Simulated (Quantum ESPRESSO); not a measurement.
**GaSb (F-43m): the LO frequency by hand**

Wanted: the LO mode of GaSb (F-43m) from the TO mode and the field response.

Method: DFT LDA, scalar-relativistic, plane waves, PseudoDojo norm-conserving pseudopotentials, in Quantum ESPRESSO 7.5.

The database entry behind the starting cell differs from later determinations by our own check (about 0.4 % long), so it need not match the best structure at ambient conditions.

### Step 1. Set-up

The structure is cubic, space group F-43m (No. 216). Conventional cell: a = 6.047 Å, b = 6.047 Å, c = 6.047 Å, α = 90.00°, β = 90.00°, γ = 90.00°. Nearest to Ga lie 4 Sb at 2.62 Å. Nearest to Sb lie 4 Ga at 2.62 Å. Farther neighbours are not listed.

Coordinates:

```
CELL_PARAMETERS angstrom
-3.02342 0.00000 3.02342
0.00000 3.02342 3.02342
-3.02342 3.02342 0.00000
ATOMIC_POSITIONS crystal
Ga 0.00000 0.00000 0.00000
Sb 0.25000 0.25000 0.25000
```

This is the cell after its relaxation at this level of theory, not the database cell from which that began.

### Step 2. What the response run gave

A linear-response run on the relaxed cell, with the response to an electric field; only its zone-centre results are used. Cutoff 92 Ry, k mesh 8×8×8 with shifts.

Output:

```text
[banners, grids, parts of the stress and lines that vanish by symmetry left out]
Program PHONON v.7.5
     Reading xml data from directory:

[...]
Exchange-correlation= PW
                           (   1   4   0   0   0   0   0)
[...]
(   3 q-points):
[...]
kinetic-energy cut-off    =      92.0000  Ry
     charge density cut-off    =     368.0000  Ry
     convergence threshold     =      1.0E-18
[...]
Exchange-correlation= PW
                           (   1   4   0   0   0   0   0)
[...]
q = (   0.0000000   0.0000000   0.0000000 )
     25 Sym.Ops. (with q -> -q+G )
     G cutoff =  608.5734  (  44399 G-vectors)     FFT grid: ( 50, 50, 50)
     number of k points=    60
[...]
Mode symmetry, T_d (-43m)  point group:
[...]
Dielectric constant
[...]
End of electric fields calculation
          Dielectric constant in cartesian axis
          (      19.042384163      -0.000000000      -0.000000000 )
          (      -0.000000000      19.042384163       0.000000000 )
          (      -0.000000000       0.000000000      19.042384163 )
          Effective charges (d Force / dE) in cartesian axis without acoustic sum rule applied (asr)
           atom    1  Ga    Mean Z*:        1.64048
      Ex  (        1.64048       -0.00000        0.00000 )
      Ey  (        0.00000        1.64048       -0.00000 )
      Ez  (        0.00000       -0.00000        1.64048 )
           atom    2  Sb    Mean Z*:       -1.65713
      Ex  (       -1.65713        0.00000       -0.00000 )
      Ey  (        0.00000       -1.65713       -0.00000 )
      Ez  (       -0.00000       -0.00000       -1.65713 )
          Effective charges Sum: Mean:       -0.01665
[...]
Effective charges (d Force / dE) in cartesian axis with asr applied:
           atom    1  Ga    Mean Z*:        1.64880
[...]
atom    2  Sb    Mean Z*:       -1.64880
[...]
Representation #   1 modes #   1   2   3
[...]
End of self-consistent calculation
     Convergence has been achieved
     Representation #   2 modes #   4   5   6
[...]
End of self-consistent calculation
     Convergence has been achieved
[...]
Dielectric constant in cartesian axis
          (      19.042384163      -0.000000000      -0.000000000 )
          (      -0.000000000      19.042384163       0.000000000 )
          (      -0.000000000       0.000000000      19.042384163 )
          Effective charges (d Force / dE) in cartesian axis without acoustic sum rule applied (asr)
           atom    1  Ga    Mean Z*:        1.64048
[...]
q = (    0.000000000   0.000000000   0.000000000 )
[...]
freq (    1) =      -0.052495 [THz] =      -1.751040 [cm-1]
     freq (    2) =      -0.052495 [THz] =      -1.751040 [cm-1]
     freq (    3) =      -0.052495 [THz] =      -1.751040 [cm-1]
     freq (    4) =       6.786845 [THz] =     226.384781 [cm-1]
     freq (    5) =       6.786845 [THz] =     226.384781 [cm-1]
     freq (    6) =       6.786845 [THz] =     226.384781 [cm-1]
[...]
Mode symmetry, T_d (-43m)  point group:
     freq (   1-   3) =         -1.8  [cm-1]   --> T_2  G_15 P_4   I+R
     freq (   4-   6) =        226.4  [cm-1]   --> T_2  G_15 P_4   I+R
[...]
Mode symmetry, C_3v (3m)   point group:
[...]
Representation #   1 mode #   1
[...]
End of self-consistent calculation
     Convergence has been achieved
     Representation #   2 mode #   2
[...]
End of self-consistent calculation
     Convergence has been achieved
     Representation #   3 modes #   3   4
[...]
Convergence has been achieved
     Representation #   4 modes #   5   6
[...]
Convergence has been achieved
[...]
q = (    0.353553391  -0.353553391   0.353553391 )
[...]
freq (    1) =       1.288009 [THz] =      42.963347 [cm-1]
     freq (    2) =       1.288009 [THz] =      42.963347 [cm-1]
     freq (    3) =       4.627172 [THz] =     154.345838 [cm-1]
     freq (    4) =       6.045444 [THz] =     201.654319 [cm-1]
     freq (    5) =       6.568593 [THz] =     219.104664 [cm-1]
     freq (    6) =       6.568593 [THz] =     219.104664 [cm-1]
[...]
Mode symmetry, C_3v (3m)   point group:
     freq (   1-   2) =         43.0  [cm-1]   --> E    L_3
     freq (   3-   3) =        154.3  [cm-1]   --> A_1  L_1
     freq (   4-   4) =        201.7  [cm-1]   --> A_1  L_1
     freq (   5-   6) =        219.1  [cm-1]   --> E    L_3
[...]
Mode symmetry, D_2d (-42m) point group:
[...]
Representation #   1 mode #   1
[...]
Convergence has been achieved
     Representation #   2 mode #   2
[...]
Convergence has been achieved
     Representation #   3 modes #   3   4
[...]
End of self-consistent calculation
     Convergence has been achieved
     Representation #   4 modes #   5   6
[...]
End of self-consistent calculation
     Convergence has been achieved
[...]
q = (    0.000000000  -0.707106781   0.000000000 )
[...]
freq (    1) =       1.605250 [THz] =      53.545390 [cm-1]
     freq (    2) =       1.605250 [THz] =      53.545390 [cm-1]
     freq (    3) =       4.798623 [THz] =     160.064826 [cm-1]
     freq (    4) =       6.233265 [THz] =     207.919329 [cm-1]
     freq (    5) =       6.297118 [THz] =     210.049249 [cm-1]
     freq (    6) =       6.297118 [THz] =     210.049249 [cm-1]
[...]
Mode symmetry, D_2d (-42m) point group:
     freq (   1-   2) =         53.5  [cm-1]   --> E    X_5  W_3
     freq (   3-   3) =        160.1  [cm-1]   --> A_1  X_1  W_1
     freq (   4-   4) =        207.9  [cm-1]   --> B_2  X_3  W_2
     freq (   5-   6) =        210.0  [cm-1]   --> E    X_5  W_3

   JOB DONE.
```

```csv
quantity,value
cell volume Ω (Å³),55.275
mass of Ga (u),69.723
mass of Sb (u),121.760
"Born charge of Ga, raw (e)",1.641
"Born charge of Sb, raw (e)",-1.657
ε∞,19.042
ω(TO) after the sum rule (cm⁻¹),226.4
```

### Step 3. The calculation

The charges must sum to zero over the cell; taking off their mean, -0.008 e, leaves Z* = 1.649 e on Ga. In the polar mode Ga moves against Sb, so the reduced mass is μ = 69.72 × 121.76 / 191.48 = 44.335 u.

A longitudinal wave builds up a field that adds to the restoring force: ω(LO)² = ω(TO)² + 4π Z*² / (μ Ω ε∞), in Hartree atomic units. With μ = 80818 electron masses and Ω = 373.01 bohr³ the second term is 5.9510e-08 Ha², or 2867 cm⁻² (1 Ha = 219474.6 cm⁻¹).

So ω(LO) = √(51257 + 2867) = 232.6 cm⁻¹, and by the Lyddane-Sachs-Teller relation ε₀ = ε∞ (ω(LO)/ω(TO))² = 20.11.

### Step 4. Check against the program

The analysis program adds the same non-analytic term to the full matrix, here for q along (1 0 0).

Output:

```text
[banner, memory and clock lines left out]
Program DYNMAT v.7.5

     Reading Dynamical Matrix from file x.dyn1
     ...Force constants read
     ...epsilon and Z* read

     Polarizability (A^3 units)
     multiply by 0.142569 for Clausius-Mossotti correction
        79.361488   -0.000000   -0.000000
        -0.000000   79.361488    0.000000
        -0.000000    0.000000   79.361488

     IR activities are in (D/A)^2/amu units

# mode   [cm-1]    [THz]      IR
    1     -0.00   -0.0000    0.0000
    2     -0.00   -0.0000    0.0000
    3      0.00    0.0000    0.0000
    4    226.40    6.7873    1.4147
    5    226.40    6.7873    1.4147
    6    232.65    6.9745    1.4147
```

ε₀ comes from the program's run without a direction of q.

```csv
quantity,by hand,program
ω(LO) (cm⁻¹),232.6,232.7
ε₀,20.11,20.11
```

### Step 5. What came out

| Property | Result |
| --- | --- |
| TO mode | 226.4 cm⁻¹ |
| LO mode | 232.7 cm⁻¹ |
| static dielectric constant | 20.11 |

The LO mode of GaSb (F-43m) lies at 233 cm⁻¹, 6 cm⁻¹ above the TO mode; the formula meets the program within 0.1 cm⁻¹, as it must for a cubic crystal with one polar mode. ω(LO)² − ω(TO)² goes with Z*²/ε∞: an error of 5 % in ε∞ would move the LO mode by 0.3 cm⁻¹, and semilocal functionals tend to overestimate ε∞. The raw charges miss their sum by 0.017 e, a sign that the k mesh is short for the field response, so ε∞ may be some per cent too high. These are harmonic values at zero temperature, at the volume of this functional, for the structure held cubic; stability elsewhere in the zone is no part of this calculation.

Measured cost of this study's runs, whether or not they are used above (LDA, GaSb, 2 atoms, k-mesh 8×8×8, cutoff 92 Ry), on shared hosts:

| program | run | q-mesh | hardware | runs | wall time |
| --- | --- | --- | --- | --- | --- |
| Quantum ESPRESSO's pw.x | SCF | – | 4 MPI ranks of Intel Xeon 6975P-C (Granite Rapids) | 1 | 14 s |
| Quantum ESPRESSO's ph.x | phonons by linear response | 2×2×2 | 4 MPI ranks of Intel Xeon 6975P-C (Granite Rapids) | 1 | 36 min |
| Quantum ESPRESSO's dynmat.x | zone-centre modes, IR and Raman | – | 1 thread of Intel Xeon 6975P-C (Granite Rapids) | 2 | 0.62 s each |

Each time is that of one step. Some steps read the files of earlier runs, which need not all be listed here.

[Host names and launcher messages were left out of these logs when they were recorded.]

[Logs are printed without paths, hosts, clocks, repeated set-up lines and the standing remarks that a program may print on its own settings, such as how far it seeks lower states.]

[Hosts, paths, dates, database ids (printed as entryN), source tags and the programs' standing remarks are cut or masked in the printed files.]
